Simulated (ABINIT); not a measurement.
# A GW chain in ABINIT: BeSe (F-43m), part 2 of 3

Aim: the G0W0 gap of BeSe (F-43m) on PBE, step by step.

ABINIT 10.8.3; PBE and many-body steps on it, plane waves. Known limits of the many-body steps: not at the basis limit; exchange with frozen shells missing; no spin-orbit coupling; coarse k mesh.

So far. Step 2 (Ground state): The gap is indirect, with the least direct gap 2.16 eV higher.

The database entry behind the starting cell differs from later determinations by our own check (about 1.3 % short), so it need not match the best structure at ambient conditions.

## (3) Bands along the symmetry lines

Level of this step: DFT, PBE, plane waves, norm-conserving pseudopotentials (ABINIT).

Levels along a band path, at the cheap level, show where the edges lie and whether the meshes to come will hold them.

Input file run.abi:

```
acell 3*1.0 Angstrom
rprim 
  -0.000000000000 2.535000000000 2.535000000000
  2.535000000000 0.000000000000 2.535000000000
  2.535000000000 2.535000000000 -0.000000000000
ntypat 2
znucl 4 34
natom 2
typat 1 2
xred 
  0.000000000000 0.000000000000 0.000000000000
  0.250000000000 0.250000000000 0.250000000000
pp_dirpath "pseudos"
pseudos "Be.upf, Se.upf"
ecut 39
iscf -2
irdden 1
kptopt 0
nkpt 50
kpt 
  0.00000000 0.00000000 0.00000000
  -0.06250000 -0.06250000 0.00000000
  -0.12500000 -0.12500000 0.00000000
  -0.18750000 -0.18750000 0.00000000
  -0.25000000 -0.25000000 0.00000000
  -0.31250000 -0.31250000 0.00000000
  -0.37500000 -0.37500000 0.00000000
  -0.43750000 -0.43750000 0.00000000
  -0.50000000 -0.50000000 0.00000000
  -0.48437500 -0.48437500 0.03125000
  -0.46875000 -0.46875000 0.06250000
  -0.45312500 -0.45312500 0.09375000
  -0.43750000 -0.43750000 0.12500000
  -0.42187500 -0.42187500 0.15625000
  -0.40625000 -0.40625000 0.18750000
  -0.39062500 -0.39062500 0.21875000
  -0.37500000 -0.37500000 0.25000000
  -0.37500000 0.00000000 0.37500000
  -0.32812500 0.00000000 0.32812500
  -0.28125000 0.00000000 0.28125000
  -0.23437500 0.00000000 0.23437500
  -0.18750000 0.00000000 0.18750000
  -0.14062500 0.00000000 0.14062500
  -0.09375000 0.00000000 0.09375000
  -0.04687500 0.00000000 0.04687500
  0.00000000 0.00000000 0.00000000
  0.00000000 0.00000000 0.06250000
  0.00000000 0.00000000 0.12500000
  0.00000000 0.00000000 0.18750000
  0.00000000 0.00000000 0.25000000
  0.00000000 0.00000000 0.31250000
  0.00000000 0.00000000 0.37500000
  0.00000000 0.00000000 0.43750000
  0.00000000 0.00000000 0.50000000
  -0.06250000 -0.03125000 0.46875000
  -0.12500000 -0.06250000 0.43750000
  -0.18750000 -0.09375000 0.40625000
  -0.25000000 -0.12500000 0.37500000
  -0.31250000 -0.15625000 0.34375000
  -0.37500000 -0.18750000 0.31250000
  -0.43750000 -0.21875000 0.28125000
  -0.50000000 -0.25000000 0.25000000
  -0.50000000 -0.28125000 0.21875000
  -0.50000000 -0.31250000 0.18750000
  -0.50000000 -0.34375000 0.15625000
  -0.50000000 -0.37500000 0.12500000
  -0.50000000 -0.40625000 0.09375000
  -0.50000000 -0.43750000 0.06250000
  -0.50000000 -0.46875000 0.03125000
  -0.50000000 -0.50000000 0.00000000
istwfk *1
nband 17
nbdbuf 2
tolwfr 1e-08
nstep 40
prtwf 0
prtvol 0
indata_prefix "in"
outdata_prefix "out"
tmpdata_prefix "tmp"
```

Launch:

```sh
OMP_NUM_THREADS=1 mpirun -n 4 abinit run.abi > log
```

Numbers of over 12 decimals in the logs are rounded to 6 here.

Output:

```text
.Version 10.8.3 of ABINIT. v10.8.2 released Aug 2026.

 Symmetries : space group F-4 3 m (#216); Bravais cF (face-center cubic)
[... echo of the input left out ...]
== DATASET  1 ==================================================================
-   mpi_nproc: 4, omp_nthreads: 1 (-1 if OMP is not activated)

--- !DatasetInfo
iteration_state: {dtset: 1, }
dimensions: {natom: 2, nkpt: 50, mband: 17, nsppol: 1, nspinor: 1, nspden: 1, mpw: 2637, }
cutoff_energies: {ecut:  39.0, pawecutdg:  -1.0, }
electrons: {nelect:   2.00000000E+01, charge:   0.00000000E+00, occopt:   1.00000000E+00, tsmear:   1.00000000E-02, }

 Real(R)+Recip(G) space primitive vectors, cartesian coordinates (Bohr,Bohr^-1):
 R(1)=  0.0000000  4.7904557  4.7904557  G(1)= -0.1043742  0.1043742  0.1043742
 R(2)=  4.7904557  0.0000000  4.7904557  G(2)=  0.1043742 -0.1043742  0.1043742
 R(3)=  4.7904557  4.7904557  0.0000000  G(3)=  0.1043742  0.1043742 -0.1043742
 Unit cell volume ucvol=  2.1986722E+02 bohr^3
 Angles (23,13,12)=  6.00000000E+01  6.00000000E+01  6.00000000E+01 degrees

 getcut: wavevector=  0.0000  0.0000  0.0000  ngfft=  40  40  40
         ecut(hartree)=     39.000   => boxcut(ratio)=   2.10025

--- Pseudopotential description ------------------------------------------------
- Be Generated using ONCVPSP code by D. R. Hamann
-  4.00000   4.00000  171031                  znucl, zion, pspdat
12 -101130 1 -1 1358                          pspcod,pspxc,lmax,lloc,mmax
     nproj     2     2     0
  pspatm : epsatm=    3.09777737
         --- l  ekb(1:nproj) -->
             0   -6.963791   -2.566656
             1   -2.597416   -0.573818
 pspatm: atomic psp has been read  and splines computed

- Se Generated using ONCVPSP code by D. R. Hamann
- 34.00000  16.00000  171031                  znucl, zion, pspdat
12 -101130 2 -1 1214                          pspcod,pspxc,lmax,lloc,mmax
     nproj     2     2     2
  pspatm : epsatm=   29.53331881
         --- l  ekb(1:nproj) -->
             0    8.980642    1.012006
[...]
pspatm: atomic psp has been read  and splines computed

--------------------------------------------------------------------------------

================================================================================
 prteigrs : about to open file out_EIG
 Non-SCF case, kpt    1 (  0.00000  0.00000  0.00000), residuals and eigenvalues=
  3.15E-09  8.97E-10  1.87E-09  5.22E-09  3.07E-09  4.83E-09  3.47E-09  1.43E-09
  2.21E-09  3.03E-09  2.36E-09  2.90E-09  4.57E-09  8.71E-09  3.71E-09  9.73E-09
  1.09E-07
 -3.5087E+00 -1.5711E+00 -1.5711E+00 -1.5711E+00 -1.5708E+00 -1.5708E+00
 -3.6727E-01  1.5048E-01  1.5048E-01  1.5048E-01  3.2313E-01  3.3511E-01
  3.3511E-01  3.3511E-01  6.0338E-01  6.1793E-01  6.1793E-01
 Non-SCF case, kpt    2 ( -0.06250 -0.06250  0.00000), residuals and eigenvalues=
[...]
Non-SCF case, kpt    3 ( -0.12500 -0.12500  0.00000), residuals and eigenvalues=
[...]
1.61E-05
[...]
3.7267E-01  3.7267E-01  5.2667E-01  6.3042E-01  6.3131E-01
[...]
Non-SCF case, kpt   49 ( -0.50000 -0.46875  0.03125), residuals and eigenvalues=
[...]
5.9091E-01  5.9246E-01  7.0194E-01  7.0334E-01  7.5878E-01
 Non-SCF case, kpt   50 ( -0.50000 -0.50000  0.00000), residuals and eigenvalues=
[...]
-3.5087E+00 -1.5711E+00 -1.5710E+00 -1.5710E+00 -1.5708E+00 -1.5708E+00
 -2.9557E-01 -4.4283E-02  4.7209E-02  4.7209E-02  2.4369E-01  3.0482E-01
  5.9517E-01  5.9517E-01  7.0882E-01  7.1081E-01  7.6549E-01

--- !ResultsGS
iteration_state: {dtset: 1, }
comment   : Summary of ground state results
lattice_vectors:
- [ -0.0000000,   4.7904557,   4.7904557, ]
- [  4.7904557,   0.0000000,   4.7904557, ]
- [  4.7904557,   4.7904557,  -0.0000000, ]
lattice_lengths: [   6.77473,    6.77473,    6.77473, ]
lattice_angles: [ 60.000,  60.000,  60.000, ] # degrees, (23, 13, 12)
lattice_volume:   2.1986722E+02
convergence: {deltae:  0.000E+00, res2:  0.000E+00, residm:  9.963E-09, diffor:  0.000E+00, }
etotal    :  -1.35248268E+02
entropy   :   0.00000000E+00
fermie    :   1.50479121E-01
cartesian_stress_tensor: null
pressure_GPa: null
xred      :
- [  0.0000E+00,   0.0000E+00,   0.0000E+00, Be]
- [  2.5000E-01,   2.5000E-01,   2.5000E-01, Se]
cartesian_forces: null
force_length_stats: {min: null, max: null, mean: null, }

 Integrated electronic density in atomic spheres:
 ------------------------------------------------
 Atom  Sphere_radius  Integrated_density
[...]
================================================================================

 ----iterations are completed or convergence reached----

 Mean square residual over all n,k,spin=   44.974E-10; max=  99.628E-10
 reduced coordinates (array xred) for    2 atoms
       0.000000000000      0.000000000000      0.000000000000
       0.250000000000      0.250000000000      0.250000000000

 cartesian coordinates (angstrom) at end:
    1      0.000000     0.000000     0.000000
    2      1.267500     1.267500     1.267500
 length scales=  1.889726125908  1.889726125908  1.889726125908 bohr
              =  1.000000000000  1.000000000000  1.000000000000 angstroms
 prteigrs : about to open file out_EIG
 Eigenvalues (hartree) for nkpt=  50  k points:
 kpt#   1, nband= 17, wtk=  1.00000, kpt=  0.0000  0.0000  0.0000 (reduced coord)
[...]
kpt#   2, nband= 17, wtk=  1.00000, kpt= -0.0625 -0.0625  0.0000 (reduced coord)
[...]
kpt#   3, nband= 17, wtk=  1.00000, kpt= -0.1250 -0.1250  0.0000 (reduced coord)
[...]
kpt#  49, nband= 17, wtk=  1.00000, kpt= -0.5000 -0.4687  0.0313 (reduced coord)
[...]
0.75878
 kpt#  50, nband= 17, wtk=  1.00000, kpt= -0.5000 -0.5000  0.0000 (reduced coord)
  -3.50872   -1.57110   -1.57101   -1.57101   -1.57083   -1.57077   -0.29557   -0.04428
   0.04721    0.04721    0.24369    0.30482    0.59517    0.59517    0.70882    0.71081
   0.76549

== END DATASET(S) ==============================================================
================================================================================

 -outvars: echo values of variables after computation  --------
            nband          17
             nkpt          50
          spgroup         216
 [... the other variables as echoed above ...]

 Calculation completed.
```

It took 8.6 s on 4 MPI ranks of Arm Neoverse V2, shared host; peak memory 0.28 GiB.

This step gave:

- gap: 2.536 eV
- k of the valence top: 0, 0, 0
- k of the conduction bottom: -0.5, -0.5, 0
- least direct gap: 4.698 eV

The gap is 2.536 eV, as in the run before at this level.

Electronic bands along the path, in eV, zero at the top of the highest filled band:

```
    point  band 7  band 8  band 9  band 10  band 11  band 12  band 13  band 14
        Γ  -14.09    0.00    0.00     0.00     4.70     5.02     5.02     5.02
  halfway  -13.27   -3.03   -1.75    -1.75     3.75     5.88     8.19     8.19
        X  -12.14   -5.30   -2.81    -2.81     2.54     4.20    12.10    12.10
  halfway  -12.13   -5.18   -3.37    -2.69     3.05     4.86    11.39    11.53
        U  -12.15   -4.85   -4.26    -2.35     3.72     6.93     9.95    10.39
jump to K  -12.15   -4.85   -4.26    -2.35     3.72     6.93     9.95    10.39
  halfway  -13.21   -3.79   -2.32    -0.66     5.47     6.23     6.70     8.00
        Γ  -14.09    0.00    0.00     0.00     4.70     5.02     5.02     5.02
  halfway  -13.48   -3.55   -0.67    -0.67     4.64     5.96     5.96     8.65
        L  -12.64   -5.98   -1.14    -1.14     4.51     6.00     6.00    10.15
  halfway  -12.39   -5.47   -3.00    -1.99     5.51     5.84     8.56     9.93
        W  -12.10   -4.58   -4.03    -3.50     6.20     7.30     7.40     8.30
  halfway  -12.12   -5.06   -3.32    -3.19     3.79     5.27    10.28    10.81
        X  -12.14   -5.30   -2.81    -2.81     2.54     4.20    12.10    12.10
```

The electronic bands as a text plot (rows in eV, shown from -8.0 to 8.5 only):

```
    8.2 |     ++            +++++                        ++
    7.5 |                   ++++ ++        +         +    ++
    6.8 |    +            +   +++  ++               +    + +
    6.1 |  +++++         +      +++      ++ +++++++++ +++++ +
    5.4 | +     ++      +     ++++++++  ++++         +++   + +
    4.7 |++++     +    +    ++     ++++++++++++++++++       + ++
    4.1 |    +++   ++++   ++                                 +  +
    3.4 |       ++     +++                                    +
    2.7 |         +++++                                        ++
    2.0 |
    1.3 |
    0.6 |
   -0.1 |**                      **********
   -0.8 |  **                 ***  ***     ******
   -1.5 |  *****            **   ****    **      *****
   -2.1 |    *  **       ***    *          *        ****
   -2.8 |     **  *******     ** **                   * *     ***
   -3.5 |              **   **  *           *          * *****
   -4.2 |       **       ***  **             **         ****
   -4.9 |         ***  *******                         *********
   -5.6 |            **                        **   ***         *
   -6.3 |                                        ***
   -7.0 |
   -7.7 |
         Γ           X  U|K            Γ         L        W     X
```

## (4) Empty states on the mesh, 4×4×4 mesh, 32 bands

The sums over transitions need many empty states on a uniform mesh; this step solves for them.

Input file run.abi:

```
acell 3*1.0 Angstrom
rprim 
  -0.000000000000 2.535000000000 2.535000000000
  2.535000000000 0.000000000000 2.535000000000
  2.535000000000 2.535000000000 -0.000000000000
ntypat 2
znucl 4 34
natom 2
typat 1 2
xred 
  0.000000000000 0.000000000000 0.000000000000
  0.250000000000 0.250000000000 0.250000000000
pp_dirpath "pseudos"
pseudos "Be.upf, Se.upf"
ecut 39
ngkpt 4 4 4
nshiftk 1
shiftk 0 0 0
kptopt 1
chksymbreak 0
iscf -2
irdden 1
istwfk *1
nband 32
nbdbuf 4
tolwfr 1e-09
nstep 60
prtvol 0
indata_prefix "in"
outdata_prefix "out"
tmpdata_prefix "tmp"
```

Output:

```text
.Version 10.8.3 of ABINIT. v10.8.2 released Aug 2026.

 Symmetries : space group F-4 3 m (#216); Bravais cF (face-center cubic)
[... echo of the input left out ...]
== DATASET  1 ==================================================================
-   mpi_nproc: 4, omp_nthreads: 1 (-1 if OMP is not activated)

--- !DatasetInfo
iteration_state: {dtset: 1, }
dimensions: {natom: 2, nkpt: 8, mband: 32, nsppol: 1, nspinor: 1, nspden: 1, mpw: 2637, }
cutoff_energies: {ecut:  39.0, pawecutdg:  -1.0, }
electrons: {nelect:   2.00000000E+01, charge:   0.00000000E+00, occopt:   1.00000000E+00, tsmear:   1.00000000E-02, }

 Real(R)+Recip(G) space primitive vectors, cartesian coordinates (Bohr,Bohr^-1):
 R(1)=  0.0000000  4.7904557  4.7904557  G(1)= -0.1043742  0.1043742  0.1043742
 R(2)=  4.7904557  0.0000000  4.7904557  G(2)=  0.1043742 -0.1043742  0.1043742
 R(3)=  4.7904557  4.7904557  0.0000000  G(3)=  0.1043742  0.1043742 -0.1043742
 Unit cell volume ucvol=  2.1986722E+02 bohr^3
 Angles (23,13,12)=  6.00000000E+01  6.00000000E+01  6.00000000E+01 degrees

 getcut: wavevector=  0.0000  0.0000  0.0000  ngfft=  40  40  40
         ecut(hartree)=     39.000   => boxcut(ratio)=   2.10025

--- Pseudopotential description ------------------------------------------------
- Be Generated using ONCVPSP code by D. R. Hamann
-  4.00000   4.00000  171031                  znucl, zion, pspdat
12 -101130 1 -1 1358                          pspcod,pspxc,lmax,lloc,mmax
     nproj     2     2     0
  pspatm : epsatm=    3.09777737
         --- l  ekb(1:nproj) -->
             0   -6.963791   -2.566656
             1   -2.597416   -0.573818
 pspatm: atomic psp has been read  and splines computed

- Se Generated using ONCVPSP code by D. R. Hamann
- 34.00000  16.00000  171031                  znucl, zion, pspdat
12 -101130 2 -1 1214                          pspcod,pspxc,lmax,lloc,mmax
     nproj     2     2     2
  pspatm : epsatm=   29.53331881
         --- l  ekb(1:nproj) -->
             0    8.980642    1.012006
[...]
pspatm: atomic psp has been read  and splines computed

--------------------------------------------------------------------------------

================================================================================
 prteigrs : about to open file out_EIG
 Non-SCF case, kpt    1 (  0.00000  0.00000  0.00000), residuals and eigenvalues=
  3.27E-10  5.79E-10  5.01E-10  5.18E-10  2.55E-10  4.01E-10  8.87E-11  2.00E-10
  2.85E-10  3.11E-10  2.03E-10  7.78E-11  1.97E-10  4.93E-10  2.69E-10  7.85E-11
  7.73E-10  4.70E-11  1.02E-10  4.98E-10  2.76E-10  4.15E-10  9.49E-10  9.03E-10
[...]
-3.5087E+00 -1.5711E+00 -1.5711E+00 -1.5711E+00 -1.5708E+00 -1.5708E+00
 -3.6727E-01  1.5048E-01  1.5048E-01  1.5048E-01  3.2313E-01  3.3511E-01
  3.3511E-01  3.3511E-01  6.0338E-01  6.1793E-01  6.1793E-01  6.9316E-01
  6.9316E-01  6.9316E-01  8.5653E-01  1.2109E+00  1.2109E+00  1.2109E+00
  1.3749E+00  1.3749E+00  1.3749E+00  1.4392E+00  1.4392E+00  1.4422E+00
  1.4422E+00  1.4422E+00
 prteigrs : prtvol=0 or 1, do not print more k-points.

--- !ResultsGS
iteration_state: {dtset: 1, }
comment   : Summary of ground state results
lattice_vectors:
- [ -0.0000000,   4.7904557,   4.7904557, ]
- [  4.7904557,   0.0000000,   4.7904557, ]
- [  4.7904557,   4.7904557,  -0.0000000, ]
lattice_lengths: [   6.77473,    6.77473,    6.77473, ]
lattice_angles: [ 60.000,  60.000,  60.000, ] # degrees, (23, 13, 12)
lattice_volume:   2.1986722E+02
convergence: {deltae:  0.000E+00, res2:  0.000E+00, residm:  9.951E-10, diffor:  0.000E+00, }
etotal    :  -1.35248268E+02
entropy   :   0.00000000E+00
fermie    :   1.50479121E-01
cartesian_stress_tensor: null
pressure_GPa: null
xred      :
- [  0.0000E+00,   0.0000E+00,   0.0000E+00, Be]
- [  2.5000E-01,   2.5000E-01,   2.5000E-01, Se]
cartesian_forces: null
force_length_stats: {min: null, max: null, mean: null, }

 Integrated electronic density in atomic spheres:
 ------------------------------------------------
 Atom  Sphere_radius  Integrated_density
[...]
================================================================================

 ----iterations are completed or convergence reached----

 Mean square residual over all n,k,spin=   45.135E-11; max=  99.510E-11
 reduced coordinates (array xred) for    2 atoms
       0.000000000000      0.000000000000      0.000000000000
       0.250000000000      0.250000000000      0.250000000000

 cartesian coordinates (angstrom) at end:
    1      0.000000     0.000000     0.000000
    2      1.267500     1.267500     1.267500
 length scales=  1.889726125908  1.889726125908  1.889726125908 bohr
              =  1.000000000000  1.000000000000  1.000000000000 angstroms
 prteigrs : about to open file out_EIG
 Eigenvalues (hartree) for nkpt=   8  k points:
 kpt#   1, nband= 32, wtk=  0.01563, kpt=  0.0000  0.0000  0.0000 (reduced coord)
[...]
0.61793    0.69316    0.69316    0.69316    0.85653    1.21086    1.21086    1.21086
   1.37494    1.37494    1.37494    1.43915    1.43915    1.44220    1.44220    1.44220
 prteigrs : prtvol=0 or 1, do not print more k-points.

== END DATASET(S) ==============================================================
================================================================================

 -outvars: echo values of variables after computation  --------
            nband          32
             nkpt           8
          spgroup         216
 [... the other variables as echoed above ...]

 Calculation completed.
```

It took 4.1 s on 4 MPI ranks; peak memory 0.26 GiB.

This step gave:

- gap: 2.536 eV
- k of the valence top: 0, 0, 0
- k of the conduction bottom: 0.5, 0.5, 0
- least direct gap: 4.698 eV
- k points computed: 8
- lowest point of the top converged band, above the valence top: 28.72 eV

On this mesh the gap is 2.536 eV.

## (5) Screening, 4×4×4 mesh, 28 bands, screening to 87.1 eV

The RPA dielectric matrix is built and inverted for each q.

This step: RPA screening on PBE, plane waves, norm-conserving pseudopotentials.

Edit run.abi of step 4 so:

```diff
@@ -20,10 +20,11 @@
 chksymbreak 0
-iscf -2
-irdden 1
 istwfk *1
-nband 32
-nbdbuf 4
-tolwfr 1e-09
-nstep 60
-prtvol 0
+occopt 1
+irdwfk 1
+optdriver 3
+nband 28
+ecuteps 3.2
+inclvkb 2
+awtr 1
+symchi 1
 indata_prefix "in"
```

Output:

```text
.Version 10.8.3 of ABINIT. v10.8.2 released Aug 2026.

 Symmetries : space group F-4 3 m (#216); Bravais cF (face-center cubic)
[... echo of the input left out ...]
== DATASET  1 ==================================================================
-   mpi_nproc: 4, omp_nthreads: 1 (-1 if OMP is not activated)

--- !DatasetInfo
iteration_state: {dtset: 1, }
dimensions: {natom: 2, nkpt: 8, mband: 28, nsppol: 1, nspinor: 1, nspden: 1, mpw: 2637, }
cutoff_energies: {ecut:  39.0, pawecutdg:  -1.0, }
electrons: {nelect:   2.00000000E+01, charge:   0.00000000E+00, occopt:   1.00000000E+00, tsmear:   1.00000000E-02, }

 SCREENING: Calculation of the susceptibility and dielectric matrices

 Based on a program developped by R.W. Godby, V. Olevano, G. Onida, and L. Reining.
 Incorporated in ABINIT by V. Olevano, G.-M. Rignanese, and M. Torrent.
.Using double precision arithmetic ; gwpc =  8

[... cell and pseudopotentials left out ...]
--------------------------------------------------------------------------------

 ==== K-mesh for the wavefunctions ====
 Number of points in the irreducible wedge :     8
[... list of points left out ...]
 Together with 24 symmetry operations and time-reversal symmetry
 yields    64 points in the full Brillouin Zone.

 ==== Q-mesh for the screening function ====
 Number of points in the irreducible wedge :     8
[... list of points left out ...]
 Together with 24 symmetry operations and time-reversal symmetry
 yields    64 points in the full Brillouin Zone.

 setmesh: FFT mesh size selected  =    24x   24x   24
          total number of points  =        13824

 vcoul_init : cutoff-mode = AUXILIARY_FUNCTION
 q-points for optical limit:   1
     1)      0.000010    0.000020    0.000030

- screening: taking advantage of time-reversal symmetry
- Maximum band index for partially occupied states nbvw = 10
- Remaining bands to be divided among processors   nbcw = 18
- Number of bands treated by each node ~4

 Number of electrons calculated from density =   20.0000; Expected =   20.0000
 average of density, n =  0.090964
 r_s =    1.3794
 omega_plasma =   29.0931 [eV]

 calculating chi0 at frequencies [eV] :
  1    0.000000E+00    0.000000E+00
  2    0.000000E+00    2.909312E+01

--------------------------------------------------------------------------------
  q-point number  1        q = ( 0.000000, 0.000000, 0.000000) [r.l.u.]
--------------------------------------------------------------------------------
[... chi0 elements left out ...]
 For q-point:  0.000010 0.000020 0.000030
  dielectric constant =   6.9138
  dielectric constant without local fields =   7.8941

  Average fulfillment of the sum rule on Im[epsilon] for q-point    1 :     27.89  [%]
[... wings left out ...]
  q-point number  2        q = ( 0.250000, 0.000000, 0.000000) [r.l.u.]
--------------------------------------------------------------------------------
[... chi0 elements left out ...]
  Average fulfillment of the sum rule on Im[epsilon] for q-point    2 :     43.44  [%]

 [... 6 further q-points ...]
```

It took 3.8 s on 4 MPI ranks; peak memory 0.4 GiB.

This step gave:

```yaml
eps_infinity_with_local_fields_on_this_mesh_along_the_program_s_q_direction: 6.914
the_same_without_local_fields: 7.894
plasma_frequency: 29.09 eV
plane_waves_in_the_screening_matrix: 59
```

Local fields lower ε∞ by 12 %. On a Γ-centred mesh this coarse the value itself is usually too large, while a short band sum pulls it down.

(Continued in part 3 of 3.)

[Paths, hosts, dates, memory and timing lines, banners, echoed tables and standing remarks are left out of the program output.]

[Logs are printed without paths, hosts, clocks, repeated set-up lines and the standing remarks that a program may print on its own settings, such as how far it seeks lower states.]

[Runs of the session that timed out or met a known fault of the program may be left out.]

[Hosts, paths, dates, database ids (printed as entryN), source tags and the programs' standing remarks are cut or masked in the printed files.]

[G0W0 gaps are taken among the corrected bands and points alone; a level outside them can change the order at an edge.]

[Where the unnamed code stands beside ABINIT at settings called matched, ABINIT's density can come from a denser mesh and the files from another edition; pairs whose starting gaps differed by over 0.03 eV were left out, so agreement reads better than it is.]
